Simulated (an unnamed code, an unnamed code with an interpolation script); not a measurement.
# Settings in Wannier-interpolated G0W0: MgF2 (Sellaite), part 2 of 2

Aim: vary the Wannier model and the GW settings for MgF2 (Sellaite) and see what the interpolated bands lose.

unnamed code; maximally localised Wannier functions, PBE, plane waves, PAW; PAW set soft_1. Known limits of the many-body steps: not at the basis limit; coarse k mesh.

So far. Step 3 (Wannier model on 4×4×6): Near the gap the model misses directly solved bands by 23.8 meV r.m.s. and by 449 meV at most in the window tested. This tests the starting bands, not the corrections carried with them. Step 5 (G0W0: 4×4×6 mesh, 272 empty bands, screening to 150 eV …): The G0W0 gap on the mesh is 11.304 eV.

## 6. G0W0: 2×2×3 mesh, 272 empty bands, screening to 150 eV, PAW set soft_1 files

Level of this step: G0W0 on PBE, plane waves, PAW; PAW set soft_1 (unnamed code).

Contents of input.yaml:

```yaml
crystal:
  lattice:
    - [4.625, 0.0, 0.0]
    - [0.0, 4.625, 0.0]
    - [0.0, 0.0, 3.052]
  atoms:
    - { symbol: Mg, position: [0.0, 0.0, 0.0] }
    - { symbol: Mg, position: [0.5, 0.5, 0.5] }
    - { symbol: F, position: [0.303, 0.303, 0.0] }
    - { symbol: F, position: [0.197, 0.803, 0.5] }
    - { symbol: F, position: [0.697, 0.697, 0.0] }
    - { symbol: F, position: [0.803, 0.197, 0.5] }
kpoints:
  mp_grid: { grid: [2, 2, 3] }
hamiltonian:
  xc: pbe
  pseudopotentials: { kind: paw, paw: { folder: soft_1 } }
scf:
  occupations: { method: fixed }
gw:
  n_empty_bands: 272
  ecut_chi: 150.0
  qp_bands: [v12, c2]
  screening: { model: contour_deformation }
```

Command:

```sh
$ dft run input.yaml --threads 3 --pin off --max-ram 92160MiB --backend cuda --events-out ev --progress --plain --runs-dir out --devices 1 --max-vram 13GiB
```

Numbers of over 12 decimals in the logs are rounded to 6 here.

Log:

```text
GPUs: using 1 of 1 available (devices: 1).
[...]
GPU FFT provider: cuFFT
GPU libraries: cuBLAS 13.8.2, cuFFT 12.4.0, cuSOLVER 12.3.4
Crystal: 6 atoms, lattice volume = 65.284 Å³
Basis set: ecut = 420 eV, 1259 PW (Γ)
Bands: 30, of which v1, the nominal top of the filled ones, is band 24 counted from 1 (23 counted from 0)
Symmetry: 16 space group operations
[...]
k-points: 6 of 12
[...]
5    16     -0.3967   -28.5775     5.1718   -20.2927  0.8141    -3.6120    -3.5097  root ?
[...]
5    23      1.8564   -31.9120     5.2928   -23.8692  0.8167    -0.9582    -0.8935  root
     5    24      1.8564   -31.9120     5.2928   -23.8692  0.8167    -0.9582    -0.8935  root
     5    25     15.0174    -6.9956    -3.3133   -12.0209  0.8790    16.7459    16.7295  root
     5    26     15.0174    -6.9956    -3.3133   -12.0209  0.8790    16.7459    16.7295  root
[key lines of the parts left out:]
SCF converged after 8 iterations
Free energy (F): -7091.063184 eV
Fermi energy:    2.398663 eV
```

The job ended after 11 s (1 × NVIDIA H100 80GB HBM3 (shared by 6 runs) with 3 threads of AMD EPYC 7R13 (Zen 3), shared host; peak memory 1 GiB; 8.2 s of CPU time).

The G0W0 gap on the mesh is 11.329 eV.

## 7. G0W0: 4×4×6 mesh, 126 empty bands, screening to 90 eV, PAW set soft_1 files

Changes to input.yaml since step 6:

```diff
@@ -13,3 +13,3 @@
 kpoints:
-  mp_grid: { grid: [2, 2, 3] }
+  mp_grid: { grid: [4, 4, 6] }
 hamiltonian:
@@ -20,4 +20,4 @@
 gw:
-  n_empty_bands: 272
-  ecut_chi: 150.0
+  n_empty_bands: 126
+  ecut_chi: 90
   qp_bands: [v12, c2]
```

Log:

```text
GPUs: using 1 of 1 available (devices: 1).
[...]
GPU FFT provider: cuFFT
GPU libraries: cuBLAS 13.8.2, cuFFT 12.4.0, cuSOLVER 12.3.4
Crystal: 6 atoms, lattice volume = 65.284 Å³
Basis set: ecut = 420 eV, 1259 PW (Γ)
Bands: 30, of which v1, the nominal top of the filled ones, is band 24 counted from 1 (23 counted from 0)
Symmetry: 16 space group operations
[...]
k-points: 24 of 96
[...]
23    16     -0.6151   -28.3524     5.2453   -20.0421  0.8170    -3.7803    -3.6801  root ?
[...]
23    23      1.9175   -31.9684     5.3792   -23.9481  0.8221    -0.7817    -0.7236  root
    23    24      1.9175   -31.9684     5.3792   -23.9481  0.8221    -0.7817    -0.7236  root
    23    25     15.7376    -7.2101    -3.7150   -13.0342  0.8866    17.8703    17.8467  root
    23    26     15.7376    -7.2101    -3.7150   -13.0342  0.8866    17.8703    17.8467  root
[key lines of the parts left out:]
SCF converged after 8 iterations
Free energy (F): -7091.071138 eV
Fermi energy:    2.395319 eV
```

Elapsed: 28 s, on 1 × NVIDIA H100 80GB HBM3 (shared by 6 runs) with 3 threads; peak memory 1.1 GiB; 38 s of CPU time.

The G0W0 gap on the mesh is 11.203 eV.

## 8. G0W0: 4×4×6 mesh, 272 empty bands, screening to 150 eV, plasmon pole, PAW set soft_1 files

Changes to input.yaml since step 7:

```diff
@@ -20,5 +20,5 @@
 gw:
-  n_empty_bands: 126
-  ecut_chi: 90
+  n_empty_bands: 272
+  ecut_chi: 150.0
   qp_bands: [v12, c2]
-  screening: { model: contour_deformation }
+  screening: { model: godby_needs }
```

Log:

```text
GPUs: using 1 of 1 available (devices: 1).
[...]
GPU FFT provider: cuFFT
GPU libraries: cuBLAS 13.8.2, cuFFT 12.4.0, cuSOLVER 12.3.4
Crystal: 6 atoms, lattice volume = 65.284 Å³
Basis set: ecut = 420 eV, 1259 PW (Γ)
Bands: 30, of which v1, the nominal top of the filled ones, is band 24 counted from 1 (23 counted from 0)
Symmetry: 16 space group operations
[...]
k-points: 24 of 96
[...]
0    20      1.1783   -31.4031     5.1527   -23.4373  0.8312    -1.6714    -1.6348  root
[...]
23    23      1.9175   -31.9684     5.2677   -23.9481  0.8301    -0.8696    -0.8351  root
    23    24      1.9175   -31.9684     5.2677   -23.9481  0.8301    -0.8696    -0.8351  root
    23    25     15.7376    -7.2101    -3.7481   -13.0342  0.8937    17.8263    17.8136  root
    23    26     15.7376    -7.2101    -3.7481   -13.0342  0.8937    17.8263    17.8136  root
[key lines of the parts left out:]
SCF converged after 8 iterations
Free energy (F): -7091.071138 eV
Fermi energy:    2.395319 eV
```

The job ended after 78 s (1 × NVIDIA H100 80GB HBM3 (shared by 6 runs) with 3 threads; peak memory 2.1 GiB).

The G0W0 gap on the mesh is 11.320 eV.

## 9. Interpolated results

Times are wall times on 1 × NVIDIA H100 80GB HBM3 (shared by 6 runs) with 3 threads of AMD EPYC 7R13 (Zen 3), shared host, good to a factor of about two.

```tsv
GW mesh	empty bands	cutoff (eV)	frequency	gap on mesh (eV)	gap over zone (eV)	direct gap (eV)	valence width (eV)	GW time
4×4×6	272	150	contour deformation	11.304	11.304	11.304	4.530	65 s
2×2×3	272	150	contour deformation	11.329	11.331	11.331	4.523	11 s
4×4×6	126	90	contour deformation	11.203	11.203	11.203	4.540	28 s
4×4×6	272	150	plasmon pole	11.320	11.320	11.320	4.662	78 s
```

## 10. Results

```json
{"4×4×6 mesh, 272 empty bands, screening to 150 eV, PAW set soft_1 files": "11.30 eV", "2×2×3 mesh, 272 empty bands, screening to 150 eV, PAW set soft_1 files": "11.33 eV", "4×4×6 mesh, 126 empty bands, screening to 90 eV, PAW set soft_1 files": "11.20 eV", "4×4×6 mesh, 272 empty bands, screening to 150 eV, plasmon pole, PAW set soft_1 files": "11.32 eV"}
```

The largest change, −0.10 eV in the gap over the zone, comes with 4×4×6 mesh, 126 empty bands, screening to 90 eV, PAW set soft_1 files. The first run is a reference, not a converged one, and where a row moves several settings no single cause can be named. Rows on another GW mesh add that mesh's corrections to the bands of the one model. Coarser Wannier mesh (4×4×6): the miss near the gap goes from 5 (the model on 8×8×12) to 24 meV and the total spread from 13.9 to 12.8 Å². With 2×2×3 mesh, 272 empty bands, screening to 150 eV, PAW set soft_1 files the gap over the zone moves by +0.03 eV and that on the mesh by +0.02 eV. With 4×4×6 mesh, 126 empty bands, screening to 90 eV, PAW set soft_1 files the gap over the zone moves by −0.10 eV and that on the mesh by −0.10 eV. With 4×4×6 mesh, 272 empty bands, screening to 150 eV, plasmon pole, PAW set soft_1 files the gap over the zone moves by +0.02 eV and that on the mesh by +0.02 eV. Gaps over the zone and on the mesh differ where an edge lies off the mesh, or where a GW run starts from another density: the starting gap over the zone is 7.135 eV, on the GW meshes it is 7.135 eV and 7.133 eV.

[Paths, hosts, dates, memory and timing lines, banners, echoed tables and standing remarks are left out of the program output.]

[Logs are printed without paths, hosts, clocks, repeated set-up lines and the standing remarks that a program may print on its own settings, such as how far it seeks lower states.]

[Runs of the session that timed out or met a known fault of the program may be left out.]

[Hosts, paths, dates, database ids (printed as entryN), source tags and the programs' standing remarks are cut or masked in the printed files.]
